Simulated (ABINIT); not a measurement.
A series of runs on TiO2 (Rutile).

It takes space group P4_2/mnm (No. 136, tetragonal). Conventional cell: a = 4.592 Å, b = 4.592 Å, c = 2.957 Å, α = 90.00°, β = 90.00°, γ = 90.00°. Nearest to Ti lie 6 O at 1.95 to 1.98 Å. O has 3 Ti at 1.95 to 1.98 Å nearest. Farther neighbours and most contacts between anions are not listed.

```cif
data_structure
_symmetry_space_group_name_H-M 'P 1'
_symmetry_Int_Tables_number 1
_cell_length_a 4.5922
_cell_length_b 4.5922
_cell_length_c 2.9574
_cell_angle_alpha 90.000
_cell_angle_beta 90.000
_cell_angle_gamma 90.000
_cell_volume 62.37
loop_
_atom_site_label
_atom_site_type_symbol
_atom_site_fract_x
_atom_site_fract_y
_atom_site_fract_z
_atom_site_occupancy
Ti1 Ti 0.00000 0.00000 0.00000 1
Ti2 Ti 0.50000 0.50000 0.50000 1
O3 O 0.30421 0.30421 0.00000 1
O4 O 0.19579 0.80421 0.50000 1
O5 O 0.69579 0.69579 0.00000 1
O6 O 0.80421 0.19579 0.50000 1
```

Geometry: measured (diffraction), ions relaxed with PBE. The runs that relaxed it are not among those shown.

Gaps on the mesh. One mesh (4×4×4), Godby-Needs plasmon pole, bands up to a fixed energy, so that their count changes with the cell; hydrostatic strain per length. The ions were relaxed in each strained cell. Program: ABINIT 10.8.3.

```csv
run,strain (%),PBE gap (eV),G0W0 gap (eV)
-2 %,-2,1.967,3.522
+0 %,0,1.888,3.376
+1 %,1,1.856,3.300
+2 %,2,1.829,3.237
```

Question: Fit the last column against the strain by a parabola and predict the withheld run, -1 % (strain = -1). How good is the prediction?

A parabola y = a + b x + c x² by least squares on 4 rows; the slopes between neighbouring rows, -0.0730, -0.0760 and -0.0630 eV per %, rise and fall, which is numerical noise more than curvature, so slope and curvature are rough.

G0W0: 3.374 −0.0717 x +0.00139 x² eV, with an r.m.s. residual of 0.002 eV. It predicts 3.447 eV; the run gave 3.449 eV, a miss of +0.002 eV, 1 % of the range of the series. The prediction is good.

At zero strain the slopes are −35 (PBE) and −72 (G0W0) meV per %. A change of 1 % in length is 3 % in volume, so the volume deformation potential of this gap is -2.39 eV in G0W0.

Limits: not at the basis limit; coarse k mesh.

Measured cost of this study's runs, whether or not they are used above (ABINIT, PBE, TiO2, 6 atoms, cutoff 38 Ha), all on 4 MPI ranks of Arm Neoverse V1, shared host:

| run | k-mesh | bands | screening cutoff | frequencies | runs | wall time |
| --- | --- | --- | --- | --- | --- | --- |
| SCF | 4×4×8 | – | – | – | 5 | 50 to 73 s each |
| states at fixed density | 4×4×4 | 85 to 94 | – | – | 5 | 44 to 55 s each |
| screening | 4×4×4 | 79 to 86 | 3.8 Ha | plasmon pole | 5 | 78 s to 2.6 min each |
| G0W0 self-energy | 4×4×4 | 79 to 86 | 3.8 Ha | plasmon pole | 5 | 5.2 to 6.4 s each |

Each time is that of one step. Some steps read the files of earlier runs, which need not all be listed here.

[Paths, hosts, dates, memory and timing lines, banners, echoed tables and standing remarks are left out of the program output.]

[Logs are printed without paths, hosts, clocks, repeated set-up lines and the standing remarks that a program may print on its own settings, such as how far it seeks lower states.]

[Runs of the session that timed out or met a known fault of the program may be left out.]

[Hosts, paths, dates, database ids (printed as entryN), source tags and the programs' standing remarks are cut or masked in the printed files.]

[G0W0 gaps are taken among the corrected bands and points alone; a level outside them can change the order at an edge.]

[Where the unnamed code stands beside ABINIT at settings called matched, ABINIT's density can come from a denser mesh and the files from another edition; pairs whose starting gaps differed by over 0.03 eV were left out, so agreement reads better than it is.]
